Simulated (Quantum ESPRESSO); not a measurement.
# RbMnF3: parallel moments in the primitive cell

Aim: the moments that RbMnF3 holds when they start parallel.

Program: Quantum ESPRESSO 7.5. Level of theory: PBE with U = 4 eV on Mn d (ortho-atomic projectors); plane waves with GBRV 1.5 PBE potentials, no spin-orbit coupling. Results are calculated unless marked as measured.

## (1) The structure

It takes space group Pm-3m (No. 221, cubic). The conventional cell has a = 4.232 Å, b = 4.232 Å, c = 4.232 Å, α = 90.00°, β = 90.00°, γ = 90.00°. Rb has 12 F at 2.99 Å nearest. Nearest to Mn lie 6 F at 2.12 Å. Nearest to F lie 2 Mn at 2.12 Å and 4 Rb at 2.99 Å. Farther neighbours and most contacts between anions are not listed.

The cell comes from Materials Project 2023-11-01, a database of computed structures, and need not be the stable phase.

The settings of this session are cheaper than careful work needs (see the inputs), so it shows what such settings give, not the properties of the crystal.

## (2) Run 1, typed as ferro +

The signs are those of the starting moments on the seeded atoms, the atoms that are given a moment.

pw.in reads:

```
&CONTROL
  calculation = 'scf'
  prefix = 'pwscf'
  outdir = './tmp'
  pseudo_dir = './pseudo'
  disk_io = 'nowf'
/
&SYSTEM
  ibrav = 0
  nat = 5
  ntyp = 3
  ecutwfc = 30
  ecutrho = 210
  nbnd = 34
  occupations = 'smearing'
  smearing = 'gaussian'
  degauss = 0.00734986
  nspin = 2
  starting_magnetization(1) = 0
  starting_magnetization(2) = 0.3
  starting_magnetization(3) = 0
/
&ELECTRONS
  conv_thr = 5d-07
  electron_maxstep = 150
  mixing_beta = 0.3
/
ATOMIC_SPECIES
Rb     85.4678 rb_pbe_v1.uspp.F.UPF
Mn     54.9380 mn_pbe_v1.5.uspp.F.UPF
F      18.9984 f_pbe_v1.4.uspp.F.UPF
CELL_PARAMETERS bohr
   7.9982131747    0.0000000000    0.0000000000
   0.0000000000    7.9982131747    0.0000000000
   0.0000000000    0.0000000000    7.9982131747
ATOMIC_POSITIONS crystal
Rb      0.0000000000    0.0000000000    0.0000000000
Mn      0.5000000000    0.5000000000    0.5000000000
F       0.5000000000    0.0000000000    0.5000000000
F       0.5000000000    0.5000000000    0.0000000000
F       0.0000000000    0.5000000000    0.5000000000
K_POINTS automatic
6 6 6 0 0 0
HUBBARD {ortho-atomic}
U Mn-3d 4.0000
```

Launch:

```
> OMP_NUM_THREADS=1 mpirun -n 2 pw.x -nk 2 -in pw.in > pw.out
```

Output:

```text
Program PWSCF v.7.5 starts

     Message from routine setup:
     using ibrav=0 with symmetry is DISCOURAGED, use correct ibrav instead

     K-points division:     npool     =       2
     Subspace diagonalization in iterative solution of the eigenvalue problem:

     G-vector sticks info
     --------------------
     sticks:   dense  smooth     PW     G-vecs:    dense   smooth      PW
     Sum        1085     609    193                26193    11363    2007

     Using Slab Decomposition

     bravais-lattice index     =            0
     lattice parameter (alat)  =       7.9982  a.u.
     unit-cell volume          =     511.6570 (a.u.)^3
     number of atoms/cell      =            5
     number of atomic types    =            3
     number of electrons       =        45.00
     number of Kohn-Sham states=           34
     kinetic-energy cutoff     =      30.0000  Ry
     charge density cutoff     =     210.0000  Ry
     scf convergence threshold =      5.0E-07
     mixing beta               =       0.3000
     number of iterations used =            8  plain     mixing
     Exchange-correlation=  SLA  PW   PBX  PBC
                           (   1   4   3   4   0   0   0)
     Hubbard projectors: ortho-atomic
     Hubbard parameters of DFT+U (Dudarev formulation) in eV:
     U(Mn-3d) =  4.0000

     Internal variables: lda_plus_u =T, lda_plus_u_kind = 0

     Internal variables: orbital_resolved =F, hub_pot_fix =F, apply_U = F

     celldm(1)=   7.998213  celldm(2)=   0.000000  celldm(3)=   0.000000
     celldm(4)=   0.000000  celldm(5)=   0.000000  celldm(6)=   0.000000

     crystal axes: (cart. coord. in units of alat)
               a(1) = (   1.000000   0.000000   0.000000 )
               a(2) = (   0.000000   1.000000   0.000000 )
               a(3) = (   0.000000   0.000000   1.000000 )

     reciprocal axes: (cart. coord. in units 2 pi/alat)
               b(1) = (  1.000000  0.000000  0.000000 )
               b(2) = (  0.000000  1.000000  0.000000 )
               b(3) = (  0.000000  0.000000  1.000000 )

     PseudoPot. # 1 for Rb read from file:
     rb_pbe_v1.uspp.F.UPF
     Pseudo is Ultrasoft + core correction, Zval =  9.0
     Generated by new atomic code, or converted to UPF format
     Using radial grid of  881 points,  6 beta functions with:
                l(1) =   0
                l(2) =   0
                l(3) =   1
                l(4) =   1
                l(5) =   2
                l(6) =   2
     Q(r) pseudized with  8 coefficients,  rinner =    1.900   1.900   1.900
                                                       1.900   1.900

     PseudoPot. # 2 for Mn read from file:
     mn_pbe_v1.5.uspp.F.UPF
     Pseudo is Ultrasoft + core correction, Zval = 15.0
     Generated by new atomic code, or converted to UPF format
     Using radial grid of  859 points,  6 beta functions with:
                l(1) =   0
                l(2) =   0
                l(3) =   1
                l(4) =   1
                l(5) =   2
                l(6) =   2
     Q(r) pseudized with  8 coefficients,  rinner =    0.950   0.950   0.950
                                                       0.950   0.950

     PseudoPot. # 3 for F  read from file:
     f_pbe_v1.4.uspp.F.UPF
     Pseudo is Ultrasoft, Zval =  7.0
     Generated by new atomic code, or converted to UPF format
     Using radial grid of  799 points,  4 beta functions with:
                l(1) =   0
                l(2) =   0
                l(3) =   1
                l(4) =   1
     Q(r) pseudized with  8 coefficients,  rinner =    0.950   0.950   0.950

     atomic species   valence    mass     pseudopotential
     Rb                9.00    85.46780     Rb( 1.00)
     Mn               15.00    54.93800     Mn( 1.00)
     F                 7.00    18.99840     F ( 1.00)

     Starting magnetic structure
     atomic species   magnetization
     Rb              0.000
     Mn              0.300
     F               0.000

     48 Sym. Ops., with inversion, found

   Cartesian axes

     site n.     atom                  positions (alat units)
         1        Rb     tau(   1) = (   0.0000000   0.0000000   0.0000000  )
         2        Mn     tau(   2) = (   0.5000000   0.5000000   0.5000000  )
         3        F      tau(   3) = (   0.5000000   0.0000000   0.5000000  )
         4        F      tau(   4) = (   0.5000000   0.5000000   0.0000000  )
         5        F      tau(   5) = (   0.0000000   0.5000000   0.5000000  )

     number of k points=    20  Gaussian smearing, width (Ry)=  0.0073
                       cart. coord. in units 2pi/alat
        k(    1) = (   0.0000000   0.0000000   0.0000000), wk =   0.0046296
        k(    2) = (   0.0000000   0.0000000   0.1666667), wk =   0.0277778
        k(    3) = (   0.0000000   0.0000000   0.3333333), wk =   0.0277778
        k(    4) = (   0.0000000   0.0000000  -0.5000000), wk =   0.0138889
        k(    5) = (   0.0000000   0.1666667   0.1666667), wk =   0.0555556
        [... 15 further k-points ...]

     Dense  grid:    26193 G-vectors     FFT dimensions: (  40,  40,  40)

     Smooth grid:    11363 G-vectors     FFT dimensions: (  27,  27,  27)

     Check: negative core charge=   -0.000019
     Generating pointlists ...
     new r_m :   0.2917 (alat units)  2.3329 (a.u.) for type    1
     new r_m :   0.2063 (alat units)  1.6496 (a.u.) for type    2
     new r_m :   0.2063 (alat units)  1.6496 (a.u.) for type    3

     Initial potential from superposition of free atoms

     starting charge      43.9944, renormalised to      45.0000

     negative rho (up, down):  3.691E-02 3.693E-02

     STARTING HUBBARD OCCUPATIONS:

     =================== HUBBARD OCCUPATIONS ===================
     ------------------------ ATOM    2 ------------------------
     Tr[ns(  2)] (up, down, total) =   5.00000  0.00000  5.00000
     Atomic magnetic moment for atom   2 =   5.00000
     [... lines left out ...]
     Number of occupied Hubbard levels =    5.0000

     Atomic wfc used for Hubbard projectors are orthogonalized

     Starting wfcs are   35 randomized atomic wfcs

     Self-consistent Calculation

     iteration #  1     ecut=    30.00 Ry     beta= 0.30
     Davidson diagonalization with overlap
     ethr =  1.00E-02,  avg # of iterations =  3.7

     =================== HUBBARD OCCUPATIONS ===================
     ------------------------ ATOM    2 ------------------------
     Tr[ns(  2)] (up, down, total) =   4.95246  0.13319  5.08565
     Atomic magnetic moment for atom   2 =   4.81927
     [... lines left out ...]
     Number of occupied Hubbard levels =    5.0856

     Threshold (ethr) on eigenvalues was too large:
     Diagonalizing with lowered threshold

     Davidson diagonalization with overlap
     ethr =  8.72E-04,  avg # of iterations =  1.1

     negative rho (up, down):  3.653E-02 3.654E-02

     total energy              =    -410.52432013 Ry
     estimated scf accuracy    <       0.39131612 Ry

     total magnetization       =     5.00 Bohr mag/cell
     absolute magnetization    =     5.00 Bohr mag/cell

     iteration #  2     ecut=    30.00 Ry     beta= 0.30
     Davidson diagonalization with overlap
     ethr =  8.70E-04,  avg # of iterations =  2.2

     negative rho (up, down):  3.644E-02 3.644E-02

     total energy              =    -410.57108911 Ry
     estimated scf accuracy    <       0.04927461 Ry

     total magnetization       =     5.00 Bohr mag/cell
     absolute magnetization    =     5.00 Bohr mag/cell

     iteration #  3     ecut=    30.00 Ry     beta= 0.30
     Davidson diagonalization with overlap
     ethr =  1.09E-04,  avg # of iterations =  2.1

     negative rho (up, down):  3.652E-02 3.713E-02

     total energy              =    -410.57731769 Ry
     estimated scf accuracy    <       0.01551651 Ry

     total magnetization       =     5.00 Bohr mag/cell
     absolute magnetization    =     5.00 Bohr mag/cell

     [... further iterations left out ...]

     iteration #  6     ecut=    30.00 Ry     beta= 0.30
     Davidson diagonalization with overlap
     ethr =  2.65E-07,  avg # of iterations =  2.0

     negative rho (up, down):  3.662E-02 3.771E-02

     total energy              =    -410.57904410 Ry
     estimated scf accuracy    <       0.00000964 Ry

     total magnetization       =     5.00 Bohr mag/cell
     absolute magnetization    =     5.01 Bohr mag/cell

     iteration #  7     ecut=    30.00 Ry     beta= 0.30
     Davidson diagonalization with overlap
     ethr =  2.14E-08,  avg # of iterations =  2.0

     negative rho (up, down):  3.659E-02 3.769E-02

     total energy              =    -410.57904954 Ry
     estimated scf accuracy    <       0.00000164 Ry

     total magnetization       =     5.00 Bohr mag/cell
     absolute magnetization    =     5.01 Bohr mag/cell

     iteration #  8     ecut=    30.00 Ry     beta= 0.30
     Davidson diagonalization with overlap
     ethr =  3.64E-09,  avg # of iterations =  2.0

     negative rho (up, down):  3.659E-02 3.769E-02

     total energy              =    -410.57905072 Ry
     estimated scf accuracy    <       0.00000075 Ry

     total magnetization       =     5.00 Bohr mag/cell
     absolute magnetization    =     5.01 Bohr mag/cell

     iteration #  9     ecut=    30.00 Ry     beta= 0.30
     Davidson diagonalization with overlap
     ethr =  1.66E-09,  avg # of iterations =  2.5

     negative rho (up, down):  3.659E-02 3.769E-02

     Magnetic moment per site  (integrated on atomic sphere of radius R)
     atom   1 (R=0.292)  charge=  7.3512  magn=  0.0007
     atom   2 (R=0.206)  charge= 12.3690  magn=  4.2570
     atom   3 (R=0.206)  charge=  6.7248  magn=  0.0522
     atom   4 (R=0.206)  charge=  6.7248  magn=  0.0522
     atom   5 (R=0.206)  charge=  6.7248  magn=  0.0522

     End of self-consistent calculation

     =================== HUBBARD OCCUPATIONS ===================
     ------------------------ ATOM    2 ------------------------
     Tr[ns(  2)] (up, down, total) =   4.98400  0.20318  5.18718
     Atomic magnetic moment for atom   2 =   4.78082
     [... lines left out ...]
     Number of occupied Hubbard levels =    5.1872

     [... lines left out ...]
     the Fermi energy is     6.8940 ev

!    total energy              =    -410.57905199 Ry
     estimated scf accuracy    <       0.00000031 Ry
     smearing contrib. (-TS)   =      -0.00000000 Ry
     internal energy E=F+TS    =    -410.57905199 Ry

     The total energy is F=E-TS. E is the sum of the following terms:
     one-electron contribution =    -239.89520410 Ry
     hartree contribution      =     141.78908317 Ry
     xc contribution           =     -68.23520895 Ry
     ewald contribution        =    -244.26834455 Ry
     Hubbard energy            =       0.03062243 Ry

     total magnetization       =     5.00 Bohr mag/cell
     absolute magnetization    =     5.01 Bohr mag/cell

     convergence has been achieved in   9 iterations

=------------------------------------------------------------------------------=
   JOB DONE.
=------------------------------------------------------------------------------=
```

The job ended after 15 s (2 MPI ranks of Arm Neoverse V2, shared host; peak memory 0.2 GiB; 30 s of CPU time).

Spin moment in the atom's sphere by atom:

```
atom  spin moment in the atom's sphere (μB)
 Rb1                                   0.00
 Mn2                                   4.26
  F3                                   0.05
  F4                                   0.05
  F5                                   0.05
```

Numbers from this step:

```yaml
smearing_term_ts: 1.46e-13 eV
magnetization: 5 μB
absolute_magnetization: 5.007 μB
final_state: ferromagnetic
```

## (3) Run 2 (no spin polarisation)

pw.in: that of step 2 with these lines changed.

```diff
@@ -13,3 +13,3 @@
   ecutrho = 210
-  nbnd = 34
+  nbnd = 32
   occupations = 'smearing'
@@ -17,6 +17,2 @@
   degauss = 0.00734986
-  nspin = 2
-  starting_magnetization(1) = 0
-  starting_magnetization(2) = 0.3
-  starting_magnetization(3) = 0
 /
```

Output:

```text
[banner, memory and clock lines left out]
Program PWSCF v.7.5 starts

     Message from routine setup:
     using ibrav=0 with symmetry is DISCOURAGED, use correct ibrav instead

     bravais-lattice index     =            0
     lattice parameter (alat)  =       7.9982  a.u.
     unit-cell volume          =     511.6570 (a.u.)^3
     number of atoms/cell      =            5
     number of atomic types    =            3
     number of electrons       =        45.00
     number of Kohn-Sham states=           32
     kinetic-energy cutoff     =      30.0000  Ry
     charge density cutoff     =     210.0000  Ry
     scf convergence threshold =      5.0E-07
     mixing beta               =       0.3000
     number of iterations used =            8  plain     mixing
     Exchange-correlation=  SLA  PW   PBX  PBC
                           (   1   4   3   4   0   0   0)
     Hubbard projectors: ortho-atomic
     Hubbard parameters of DFT+U (Dudarev formulation) in eV:
     U(Mn-3d) =  4.0000

     Internal variables: lda_plus_u =T, lda_plus_u_kind = 0

     Internal variables: orbital_resolved =F, hub_pot_fix =F, apply_U = F

     celldm(1)=   7.998213  celldm(2)=   0.000000  celldm(3)=   0.000000
     celldm(4)=   0.000000  celldm(5)=   0.000000  celldm(6)=   0.000000

     crystal axes: (cart. coord. in units of alat)
               a(1) = (   1.000000   0.000000   0.000000 )
               a(2) = (   0.000000   1.000000   0.000000 )
               a(3) = (   0.000000   0.000000   1.000000 )

     reciprocal axes: (cart. coord. in units 2 pi/alat)
               b(1) = (  1.000000  0.000000  0.000000 )
               b(2) = (  0.000000  1.000000  0.000000 )
               b(3) = (  0.000000  0.000000  1.000000 )

     PseudoPot. # 1 for Rb read from file:
     rb_pbe_v1.uspp.F.UPF
     Pseudo is Ultrasoft + core correction, Zval =  9.0

     PseudoPot. # 2 for Mn read from file:
     mn_pbe_v1.5.uspp.F.UPF
     Pseudo is Ultrasoft + core correction, Zval = 15.0

     PseudoPot. # 3 for F  read from file:
     f_pbe_v1.4.uspp.F.UPF
     Pseudo is Ultrasoft, Zval =  7.0

     atomic species   valence    mass     pseudopotential
     Rb                9.00    85.46780     Rb( 1.00)
     Mn               15.00    54.93800     Mn( 1.00)
     F                 7.00    18.99840     F ( 1.00)

     48 Sym. Ops., with inversion, found

   Cartesian axes

     site n.     atom                  positions (alat units)
         1        Rb     tau(   1) = (   0.0000000   0.0000000   0.0000000  )
         2        Mn     tau(   2) = (   0.5000000   0.5000000   0.5000000  )
         3        F      tau(   3) = (   0.5000000   0.0000000   0.5000000  )
         4        F      tau(   4) = (   0.5000000   0.5000000   0.0000000  )
         5        F      tau(   5) = (   0.0000000   0.5000000   0.5000000  )

     number of k points=    20  Gaussian smearing, width (Ry)=  0.0073
                       cart. coord. in units 2pi/alat
        k(    1) = (   0.0000000   0.0000000   0.0000000), wk =   0.0092593
        k(    2) = (   0.0000000   0.0000000   0.1666667), wk =   0.0555556
        k(    3) = (   0.0000000   0.0000000   0.3333333), wk =   0.0555556
        k(    4) = (   0.0000000   0.0000000  -0.5000000), wk =   0.0277778
        k(    5) = (   0.0000000   0.1666667   0.1666667), wk =   0.1111111
        [... 15 further k-points ...]

     Dense  grid:    26193 G-vectors     FFT dimensions: (  40,  40,  40)

     Smooth grid:    11363 G-vectors     FFT dimensions: (  27,  27,  27)

     Check: negative core charge=   -0.000019

     Initial potential from superposition of free atoms

     starting charge      43.9944, renormalised to      45.0000

     negative rho (up, down):  7.384E-02 0.000E+00

     STARTING HUBBARD OCCUPATIONS:

     =================== HUBBARD OCCUPATIONS ===================
     ------------------------ ATOM    2 ------------------------
     Tr[ns(  2)] =   5.00000
     [... lines left out ...]
     Number of occupied Hubbard levels =    5.0000

     Atomic wfc used for Hubbard projectors are orthogonalized

     Starting wfcs are   35 randomized atomic wfcs

     Self-consistent Calculation

     iteration #  1     ecut=    30.00 Ry     beta= 0.30
     Davidson diagonalization with overlap
     ethr =  1.00E-02,  avg # of iterations =  2.5

     =================== HUBBARD OCCUPATIONS ===================
     ------------------------ ATOM    2 ------------------------
     Tr[ns(  2)] =   5.14304
     [... lines left out ...]
     Number of occupied Hubbard levels =    5.1430

     negative rho (up, down):  7.308E-02 0.000E+00

     total energy              =    -410.10151040 Ry
     estimated scf accuracy    <       0.63585170 Ry

     iteration #  2     ecut=    30.00 Ry     beta= 0.30
     Davidson diagonalization with overlap
     ethr =  1.41E-03,  avg # of iterations =  2.0

     negative rho (up, down):  7.281E-02 0.000E+00

     total energy              =    -410.21945402 Ry
     estimated scf accuracy    <       0.07189684 Ry

     [... further iterations left out ...]

     iteration #  8     ecut=    30.00 Ry     beta= 0.30
     Davidson diagonalization with overlap
     ethr =  8.48E-09,  avg # of iterations =  2.0

     negative rho (up, down):  7.317E-02 0.000E+00

     total energy              =    -410.22184116 Ry
     estimated scf accuracy    <       0.00000127 Ry

     iteration #  9     ecut=    30.00 Ry     beta= 0.30
     Davidson diagonalization with overlap
     ethr =  2.82E-09,  avg # of iterations =  2.1

     negative rho (up, down):  7.317E-02 0.000E+00

     End of self-consistent calculation

     =================== HUBBARD OCCUPATIONS ===================
     ------------------------ ATOM    2 ------------------------
     Tr[ns(  2)] =   5.47057
     [... lines left out ...]
     Number of occupied Hubbard levels =    5.4706
     [... lines left out ...]
     the Fermi energy is     6.1044 ev

!    total energy              =    -410.22195589 Ry
     estimated scf accuracy    <       0.00000002 Ry
     smearing contrib. (-TS)   =      -0.00281083 Ry
     internal energy E=F+TS    =    -410.21914506 Ry

     The total energy is F=E-TS. E is the sum of the following terms:
     one-electron contribution =    -239.46922797 Ry
     hartree contribution      =     141.07366440 Ry
     xc contribution           =     -67.71521426 Ry
     ewald contribution        =    -244.26834455 Ry
     Hubbard energy            =       0.15997731 Ry

     convergence has been achieved in   9 iterations
```

Run time: 7.4 s. Hardware: 2 MPI ranks; peak memory 0.16 GiB; 15 s of CPU time.

This step gave:

```yaml
smearing_term_ts: 0.03824 eV
final_state: non-magnetic (no spin polarisation)
```

[end of part 1 of 2]

[Logs and program files are shortened in this print: banners, set-up blocks, solver, clock and traceback lines can be left out without a mark of their own.]

[Logs are printed without paths, hosts, clocks, repeated set-up lines and the standing remarks that a program may print on its own settings, such as how far it seeks lower states.]

[Hosts, paths, dates, database ids (printed as entryN), source tags and the programs' standing remarks are cut or masked in the printed files.]

[Where a cell is said to come from a database of computed structures, the database is the Materials Project.]
